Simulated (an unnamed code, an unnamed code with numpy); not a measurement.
# MgO (Periclase): the band gap under zero-point and thermal motion, part 3 of 5

Wanted: the zero-point renormalisation and temperature dependence of the gap of MgO (Periclase).

unnamed code; DFT PBEsol, scalar-relativistic, plane waves, PAW.

So far, gap on the ground-state mesh (eV): 4.60 in steps 2, 3, 6 and 9.

The database entry behind the starting cell differs from later determinations by our own check (about 0.1 % long), so it need not match the best structure at ambient conditions.

### Step 11. Thermal line, sign 1

All modes are displaced at once by their r.m.s. amplitudes at 0 K with random signs.

File input.yaml:

```yaml
crystal:
  lattice:
    - [0.0, 6.3255, 6.3255]
    - [6.3255, 0.0, 6.3255]
    - [6.3255, 6.3255, 0.0]
  atoms:
    - { symbol: Mg, position: [-0.0106698961, 0.0014511444, -0.0018084033] }
    - { symbol: Mg, position: [0.3478434031, -0.0039775489, -0.005985308] }
    - { symbol: Mg, position: [0.6783815471, -0.0019839425, -0.0031807412] }
    - { symbol: Mg, position: [0.0021725671, 0.3351255439, -0.0024278926] }
    - { symbol: Mg, position: [0.3325216352, 0.3341492477, -0.0054974663] }
    - { symbol: Mg, position: [0.6705476178, 0.3225940918, 0.0079971644] }
    - { symbol: Mg, position: [0.0032045887, 0.6675941952, -0.0065985401] }
    - { symbol: Mg, position: [0.3379194157, 0.6566952496, 0.0012973025] }
    - { symbol: Mg, position: [0.6685686219, 0.6703028013, -0.0047300342] }
    - { symbol: Mg, position: [-0.0004375841, -0.0002716925, 0.3317307568] }
    - { symbol: Mg, position: [0.3285224378, 0.0045389397, 0.3463882187] }
    - { symbol: Mg, position: [0.6596749365, 0.0100824155, 0.3297752874] }
    - { symbol: Mg, position: [-0.002787778, 0.3348075223, 0.3332630585] }
    - { symbol: Mg, position: [0.3289052002, 0.3286206109, 0.3422834191] }
    - { symbol: Mg, position: [0.6665632687, 0.3390269878, 0.3289235602] }
    - { symbol: Mg, position: [-0.0113398125, 0.6891505189, 0.3280984236] }
    - { symbol: Mg, position: [0.3402434944, 0.6652267801, 0.3274067015] }
    - { symbol: Mg, position: [0.6726076814, 0.6636454945, 0.3381610146] }
    - { symbol: Mg, position: [-0.0026017544, -0.0022087274, 0.6590603801] }
    - { symbol: Mg, position: [0.3283337185, -0.0038272078, 0.6777961422] }
    - { symbol: Mg, position: [0.6667650897, -0.0062770668, 0.6671278776] }
    - { symbol: Mg, position: [-0.0072570232, 0.3384524313, 0.6617205588] }
    - { symbol: Mg, position: [0.3371471979, 0.341342382, 0.6574952341] }
    - { symbol: Mg, position: [0.6605946843, 0.3391291471, 0.6645168054] }
    - { symbol: Mg, position: [0.0057179543, 0.6673760188, 0.6648850834] }
    - { symbol: Mg, position: [0.3444523154, 0.6636921788, 0.6705632949] }
    - { symbol: Mg, position: [0.6715327152, 0.6663409222, 0.6731149662] }
    - { symbol: O, position: [0.1590113987, 0.1690734062, 0.1656733049] }
    - { symbol: O, position: [0.5107366261, 0.1564783142, 0.1594334252] }
    - { symbol: O, position: [0.8330245027, 0.1552416438, 0.1769720489] }
    - { symbol: O, position: [0.1687149892, 0.5021382699, 0.160170192] }
    - { symbol: O, position: [0.5106798107, 0.4947036895, 0.1643612944] }
    - { symbol: O, position: [0.8218484332, 0.5084947132, 0.1663799604] }
    - { symbol: O, position: [0.1621540036, 0.8398342501, 0.1632080309] }
    - { symbol: O, position: [0.4894769926, 0.8335069672, 0.1821863732] }
    - { symbol: O, position: [0.8260512791, 0.828341049, 0.1778971189] }
    - { symbol: O, position: [0.1596731314, 0.1688227906, 0.5040787742] }
    - { symbol: O, position: [0.4968296935, 0.1660562051, 0.4990820131] }
    - { symbol: O, position: [0.8351835118, 0.1726483084, 0.4935531107] }
    - { symbol: O, position: [0.1643178224, 0.4974517236, 0.5038118132] }
    - { symbol: O, position: [0.499310487, 0.4845891522, 0.5089220097] }
    - { symbol: O, position: [0.8251603969, 0.5146927298, 0.4962038934] }
    - { symbol: O, position: [0.1669032656, 0.8264905703, 0.5022732665] }
    - { symbol: O, position: [0.5080593715, 0.8320618897, 0.494153781] }
    - { symbol: O, position: [0.8291125104, 0.8423925238, 0.4856673928] }
    - { symbol: O, position: [0.1705996453, 0.1651703425, 0.8381298994] }
    - { symbol: O, position: [0.5071569499, 0.1629108016, 0.8322354102] }
    - { symbol: O, position: [0.8405658945, 0.1650008921, 0.8287000213] }
    - { symbol: O, position: [0.160687817, 0.4977703455, 0.8451217469] }
    - { symbol: O, position: [0.4965556424, 0.4958128037, 0.8422611586] }
    - { symbol: O, position: [0.8466748537, 0.5003575088, 0.8369065097] }
    - { symbol: O, position: [0.1543167238, 0.8277214601, 0.8384670918] }
    - { symbol: O, position: [0.5003129761, 0.8218830497, 0.8412616175] }
    - { symbol: O, position: [0.8308638116, 0.8387584977, 0.8211802165] }
kpoints:
  mp_grid: { grid: [2, 2, 2] }
hamiltonian:
  xc: pbesol
scf:
  occupations: { method: gaussian, width: 0.01 }
  n_extra_bands: 13
output:
  stress: true
  eigenvalues: true
  eigenstates: { kpoints: [[0.0, 0.0, 0.0], [0.0, 0.0, 0.0]] }
```

Run with:

```console
$ dft run input.yaml --threads 8 --pin off --max-ram 16384MiB --backend cpu --events-out ev --progress --plain --runs-dir out
```

Numbers of over 12 decimals in the logs are rounded to 6 here.

Output:

```text
[...]
Crystal: 54 atoms, lattice volume = 506.191 Å³
Basis set: ecut = 420 eV, 9841 PW (Γ)
Bands: 229, of which v1, the nominal top of the filled ones, is band 216 counted from 1 (215 counted from 0)
Symmetry: 1 space group operations
[...]
k-points: 8
[...]
SCF iter   1: F=—  HF=-66846.822217 eV  |F-HF|=—  |Δ(HF+E_count)|=         —  Δρ=1.46e-2  dr2=8.57e-1  ethr=1.77e-3  ⟨swp⟩=6.1  Hψ=7995  notcnv=0
[...]
SCF iter   8: F=-66846.564878 eV  HF=-66846.564878 eV  |F-HF|=8.54e-9  |Δ(HF+E_count)|=   6.88e-9  Δρ=1.66e-6  dr2=1.39e-8  ethr=2.31e-11  ⟨swp⟩=8.6  Hψ=7460  notcnv=0
SCF 1 converged in 8 iterations: F = -66846.564878 eV  dr2 = 1.39e-8
[...]
SCF converged after 8 iterations
Free energy (F): -66846.564878 eV
[...]
Internal energy: -66846.564878 eV  (E = F + TS)
E sigma→0 (E₀):  -66846.564878 eV
Fermi energy:    10.294139 eV
[...]
--- Stress (GPa, compression-positive) ---
        0.674719      -0.036799       0.104590
       -0.036799       1.195205       0.064037
        0.104590       0.064037       1.290056
  P = ⅓ Tr σ = 1.0533 GPa (10.533 kbar)
--- Band table (eV; the first three rows and the last of 8) ---
  k-point 0: bands = [... 212 lower, 7.7090, 8.0487, 8.0722, 8.0903, 12.4980, 15.1721, 15.2651, 15.2999, ... 9 higher]
  k-point 1: bands = [... 212 lower, 7.7451, 7.7739, 7.9561, 8.0145, 13.8222, 14.0031, 15.6132, 15.7749, ... 9 higher]
  k-point 2: bands = [... 212 lower, 7.8254, 7.8628, 7.9095, 7.9305, 13.8880, 13.9160, 15.5252, 15.7751, ... 9 higher]
  k-point 7: bands = [... 212 lower, 7.7976, 7.8318, 7.9560, 7.9861, 13.8305, 13.9816, 15.5941, 15.7489, ... 9 higher]
```

It took 19 s on 8 threads of Intel Xeon at 2.70GHz, shared host; peak memory 3.8 GiB; 2.1 min of CPU time.

This step gave:

```
free energy     : -66846.5649 eV
pressure        : 1.053 GPa
energy per atom : -1237.8993 eV
```

From the run's Fermi level; bands 1 to 216 are filled. Levels at the listed points:

```csv
k1,k2,k3,band 214 (eV),band 215 (eV),band 216 (eV),band 217 (eV),band 218 (eV),band 219 (eV)
0,0,0,-2.245,-2.222,-2.204,2.204,4.878,4.971
0,0,0,-2.245,-2.222,-2.204,2.204,4.878,4.971
```

The run ends at a pressure of 1.05 GPa.

### Step 12. Displaced supercell, sign -1

The mirror configuration, which cancels the odd orders.

File input.yaml:

```yaml
crystal:
  lattice:
    - [0.0, 6.3255, 6.3255]
    - [6.3255, 0.0, 6.3255]
    - [6.3255, 6.3255, 0.0]
  atoms:
    - { symbol: Mg, position: [0.0106698961, -0.0014511444, 0.0018084033] }
    - { symbol: Mg, position: [0.3188232636, 0.0039775489, 0.005985308] }
    - { symbol: Mg, position: [0.6549517862, 0.0019839425, 0.0031807412] }
    - { symbol: Mg, position: [-0.0021725671, 0.3315411228, 0.0024278926] }
    - { symbol: Mg, position: [0.3341450315, 0.3325174189, 0.0054974663] }
    - { symbol: Mg, position: [0.6627857155, 0.3440725749, -0.0079971644] }
    - { symbol: Mg, position: [-0.0032045887, 0.6657391381, 0.0065985401] }
    - { symbol: Mg, position: [0.3287472509, 0.6766380837, -0.0012973025] }
    - { symbol: Mg, position: [0.6647647114, 0.663030532, 0.0047300342] }
    - { symbol: Mg, position: [0.0004375841, 0.0002716925, 0.3349359099] }
    - { symbol: Mg, position: [0.3381442288, -0.0045389397, 0.320278448] }
    - { symbol: Mg, position: [0.6736583968, -0.0100824155, 0.3368913793] }
    - { symbol: Mg, position: [0.002787778, 0.3318591444, 0.3334036081] }
    - { symbol: Mg, position: [0.3377614665, 0.3380460558, 0.3243832476] }
    - { symbol: Mg, position: [0.6667700646, 0.3276396789, 0.3377431064] }
    - { symbol: Mg, position: [0.0113398125, 0.6441828144, 0.3385682431] }
    - { symbol: Mg, position: [0.3264231722, 0.6681065532, 0.3392599652] }
    - { symbol: Mg, position: [0.6607256519, 0.6696878388, 0.3285056521] }
    - { symbol: Mg, position: [0.0026017544, 0.0022087274, 0.6742729532] }
    - { symbol: Mg, position: [0.3383329482, 0.0038272078, 0.6555371911] }
    - { symbol: Mg, position: [0.6665682436, 0.0062770668, 0.6662054558] }
    - { symbol: Mg, position: [0.0072570232, 0.3282142354, 0.6716127746] }
    - { symbol: Mg, position: [0.3295194688, 0.3253242846, 0.6758380992] }
    - { symbol: Mg, position: [0.672738649, 0.3275375195, 0.6688165279] }
    - { symbol: Mg, position: [-0.0057179543, 0.6659573145, 0.66844825] }
    - { symbol: Mg, position: [0.3222143513, 0.6696411545, 0.6627700384] }
    - { symbol: Mg, position: [0.6618006182, 0.6669924112, 0.6602183671] }
    - { symbol: O, position: [0.1743219346, 0.1642599272, 0.1676600284] }
    - { symbol: O, position: [0.4892633739, 0.1768550192, 0.1738999081] }
    - { symbol: O, position: [0.833642164, 0.1780916896, 0.1563612844] }
    - { symbol: O, position: [0.1646183441, 0.4978617301, 0.1731631414] }
    - { symbol: O, position: [0.4893201893, 0.5052963105, 0.1689720389] }
    - { symbol: O, position: [0.8448182335, 0.4915052868, 0.1669533729] }
    - { symbol: O, position: [0.1711793297, 0.8268324165, 0.1701253025] }
    - { symbol: O, position: [0.5105230074, 0.8331596995, 0.1511469602] }
    - { symbol: O, position: [0.8406153876, 0.8383256176, 0.1554362145] }
    - { symbol: O, position: [0.1736602019, 0.1645105428, 0.4959212258] }
    - { symbol: O, position: [0.5031703065, 0.1672771283, 0.5009179869] }
    - { symbol: O, position: [0.8314831549, 0.160685025, 0.5064468893] }
    - { symbol: O, position: [0.169015511, 0.5025482764, 0.4961881868] }
    - { symbol: O, position: [0.500689513, 0.5154108478, 0.4910779903] }
    - { symbol: O, position: [0.8415062698, 0.4853072702, 0.5037961066] }
    - { symbol: O, position: [0.1664300677, 0.8401760964, 0.4977267335] }
    - { symbol: O, position: [0.4919406285, 0.8346047769, 0.505846219] }
    - { symbol: O, position: [0.8375541563, 0.8242741428, 0.5143326072] }
    - { symbol: O, position: [0.162733688, 0.1681629908, 0.8285367673] }
    - { symbol: O, position: [0.4928430501, 0.1704225318, 0.8344312564] }
    - { symbol: O, position: [0.8261007722, 0.1683324412, 0.8379666454] }
    - { symbol: O, position: [0.1726455163, 0.5022296545, 0.8215449198] }
    - { symbol: O, position: [0.5034443576, 0.5041871963, 0.824405508] }
    - { symbol: O, position: [0.819991813, 0.4996424912, 0.829760157] }
    - { symbol: O, position: [0.1790166095, 0.8389452066, 0.8281995748] }
    - { symbol: O, position: [0.4996870239, 0.844783617, 0.8254050492] }
    - { symbol: O, position: [0.835802855, 0.827908169, 0.8454864502] }
kpoints:
  mp_grid: { grid: [2, 2, 2] }
hamiltonian:
  xc: pbesol
scf:
  occupations: { method: gaussian, width: 0.01 }
  n_extra_bands: 13
output:
  stress: true
  eigenvalues: true
  eigenstates: { kpoints: [[0.0, 0.0, 0.0], [0.0, 0.0, 0.0]] }
```

Output:

```text
[...]
Crystal: 54 atoms, lattice volume = 506.191 Å³
Basis set: ecut = 420 eV, 9841 PW (Γ)
Bands: 229, of which v1, the nominal top of the filled ones, is band 216 counted from 1 (215 counted from 0)
Symmetry: 1 space group operations
[...]
k-points: 8
[...]
k-point 0: bands = [... 212 lower, 7.7168, 8.0385, 8.0583, 8.0721, 12.4977, 15.0870, 15.2224, 15.3350, ... 9 higher]
  k-point 1: bands = [... 212 lower, 7.7642, 7.7861, 7.9605, 7.9897, 13.8101, 14.0113, 15.5659, 15.7177, ... 9 higher]
  k-point 2: bands = [... 212 lower, 7.8434, 7.8554, 7.9010, 7.9298, 13.8650, 13.9324, 15.5016, 15.7970, ... 9 higher]
  k-point 7: bands = [... 212 lower, 7.8083, 7.8183, 7.9277, 7.9579, 13.8525, 13.9439, 15.5540, 15.7789, ... 9 higher]
[key lines of the parts left out:]
SCF converged after 8 iterations
Free energy (F): -66846.580615 eV
Fermi energy:    10.284941 eV
P = ⅓ Tr σ = 1.0544 GPa (10.544 kbar)
```

It took 19 s on 8 threads; peak memory 3.9 GiB.

Numbers from this step:

| Item | Value |
| --- | --- |
| free energy | -66846.5806 eV |
| pressure | 1.054 GPa |
| energy per atom | -1237.8996 eV |

From the run's Fermi level; bands 1 to 216 are filled. Levels at the listed points:

| k1 | k2 | k3 | band 214 (eV) | band 215 (eV) | band 216 (eV) | band 217 (eV) | band 218 (eV) | band 219 (eV) |
| --- | --- | --- | --- | --- | --- | --- | --- | --- |
| 0 | 0 | 0 | -2.246 | -2.227 | -2.213 | 2.213 | 4.802 | 4.938 |
| 0 | 0 | 0 | -2.246 | -2.227 | -2.213 | 2.213 | 4.802 | 4.938 |

The run ends at a pressure of 1.05 GPa.

### Step 13. The gap's renormalisation, supercell 3×3×3

Each thermal configuration displaces all atoms of the supercell along all modes at once, with r.m.s. amplitudes and random signs, and is paired with its mirror image. A pair's edges are averaged and taken against the cell at rest. The pairs give the spread. Only the first pair of displaced runs is shown.

This step: DFT PBEsol, scalar-relativistic, plane waves, PAW (unnamed code with numpy post-processing).

Numbers from this step:

```yaml
gap_at_rest: 4.600 eV
modes_left_out: 0
atoms: 54
zero_point_renormalisation: -157.9 meV
froehlich_term_left_out: -374.7 meV at 0 K: isotropic Froehlich term of the waves longer than the supercell, not in the shifts above
```

Fixed cell; edges from the mean electrostatic potential; means over the degenerate sets; no Froehlich term for waves longer than the supercell. Renormalisation, by row:

```
T (K)  pairs of lines  gap shift (meV)  standard error (meV)  valence edge (meV)  conduction edge (meV)  potential energy (meV/atom)  harmonic value (meV/atom)  pressure change (GPa)
    0               4           -157.9                   4.2                85.6                  -72.3                        36.12                      35.62                   1.44
  300               4           -193.8                   4.9               100.9                  -92.9                         50.1                      49.13                   2.02
  600               4           -300.9                   7.3               152.5                 -148.5                        84.72                      81.96                   3.43
```

Electron-phonon part at fixed cell. Gap against temperature:

```csv
temperature (K),gap (eV)
0,4.44
300,4.41
600,4.30
```

### Step 14. Phonons, q mesh 4×4×4

This step: DFT PBEsol, scalar-relativistic, plane waves, PAW (unnamed code).

System of this step: MgO (Periclase). The structure is cubic, space group Fm-3m (No. 225). The conventional cell has a = 4.217 Å, b = 4.217 Å, c = 4.217 Å, α = 90.00°, β = 90.00°, γ = 90.00°. Nearest to Mg lie 6 O at 2.11 Å. Nearest to O lie 6 Mg at 2.11 Å. Farther neighbours and most contacts between anions are not listed.

File input.yaml:

```yaml
crystal:
  lattice:
    - [0.0, 2.1085, 2.1085]
    - [2.1085, 0.0, 2.1085]
    - [2.1085, 2.1085, 0.0]
  atoms:
    - { symbol: Mg, position: [0.0, 0.0, 0.0] }
    - { symbol: O, position: [0.5, 0.5, 0.5] }
kpoints:
  mp_grid: { grid: [12, 12, 12] }
hamiltonian:
  xc: pbesol
scf:
  occupations: { method: fixed }
output:
  eigenvalues: true
phonons:
  method: dfpt
  qmesh: [4, 4, 4]
  temperatures: { t_max: 1000, t_step: 50 }
  qpath:
    path:
      - [[0.0, 0.0, 0.0], [0.5, 0.0, 0.5], [0.625, 0.25, 0.625]]
      - [[0.375, 0.375, 0.75], [0.0, 0.0, 0.0], [0.5, 0.5, 0.5], [0.5, 0.25, 0.75], [0.5, 0.0, 0.5]]
    npoints: 10
```

Output:

```text
[...]
Crystal: 2 atoms, lattice volume = 18.748 Å³
Basis set: ecut = 420 eV, 339 PW (Γ), exchange–correlation on 40×40×40 points (8 copies of the dense FFT grid, shifted against one another)
Bands: 12, of which v1, the nominal top of the filled ones, is band 8 counted from 1 (7 counted from 0)
Symmetry: 48 space group operations
k-points: 72 of 1728
[...]
optical modes at Γ + LO–TO along q̂ = [0.0000, 1.0000, 0.0000]:
      ω (cm⁻¹)  modes    IR ((D/Å)²/amu)
        385.65      2            18.7714
        690.98      1             9.3857
  optical modes at Γ + LO–TO along q̂ = [0.0000, 0.0000, 1.0000]:
      ω (cm⁻¹)  modes    IR ((D/Å)²/amu)
        385.65      2            18.7714
        690.98      1             9.3857
--- Phonons (arbitrary-q DFPT): 8 irreducible q on the 4×4×4 mesh ---
[...]
interpolated dispersion: 63 rows × 6 modes
[...]
[key lines of the parts left out:]
SCF converged after 8 iterations
Free energy (F): -2475.871377 eV
Fermi energy:    7.970071 eV
```

Wall time 64 s (8 threads); peak memory 1.2 GiB.

LO-TO term included. Phonon branches along the path, in cm⁻¹:

```csv
point,branch 1,branch 2,branch 3,branch 4,branch 5,branch 6
Γ,0,0,0,386,386,691
halfway,213,213,318,410,410,605
X,284,284,414,435,435,533
halfway,286,314,408,427,448,527
U,289,378,390,405,478,508
jump to K,289,378,390,405,478,508
halfway,208,252,344,363,420,624
Γ,0,0,0,386,386,691
halfway,179,179,319,377,377,659
L,270,270,352,352,536,554
halfway,288,321,381,427,472,531
W,339,368,368,430,485,485
halfway,311,315,402,434,449,521
X,284,284,414,435,435,533
```

The phonon branches as a text plot (rows in cm⁻¹):

```
    677 |***                      **********
    648 |   *                    *          **
    619 |    ***                *             *
    590 |       *              *               **
    561 |        *           **                  ***
    533 |         *******   *                    *******      ***
    504 |                ***                    *   **  *  ***
    475 |                ** *                  *      * *****
    446 |           *****    ***                       *     ****
    417 |      **************** **            *      ** ***** ***
    389 |******  *      ****   *  ***********       * ** * ***
    360 |       *        * *********         *********  ****
    331 |      *        *    ** *           *         ** *****
    302 |             ** ***   * *                  ** **     **
    274 |    **   *******   ***            *    *******         *
    245 |       **             **              *
    216 |   *  *                ****         **
    187 |    **                           * *
    158 |                        ****      *
    130 |  **                     **     *
    101 |  *                        *     *
     72 | *                          *  **
     43 | *                          *  *
     14 |*                            **
         Γ           X  U|K            Γ         L        W     X
```

On this path the spectrum ends at 691 cm⁻¹ (at Γ). No branch goes imaginary on this path.

(Part 3 of 5 ends here.)

[Launcher and loader lines and one remark on files are left out of these logs.]

[Logs are printed without paths, hosts, clocks, repeated set-up lines and the standing remarks that a program may print on its own settings, such as how far it seeks lower states.]

[Hosts, paths, dates, database ids (printed as entryN), source tags and the programs' standing remarks are cut or masked in the printed files.]
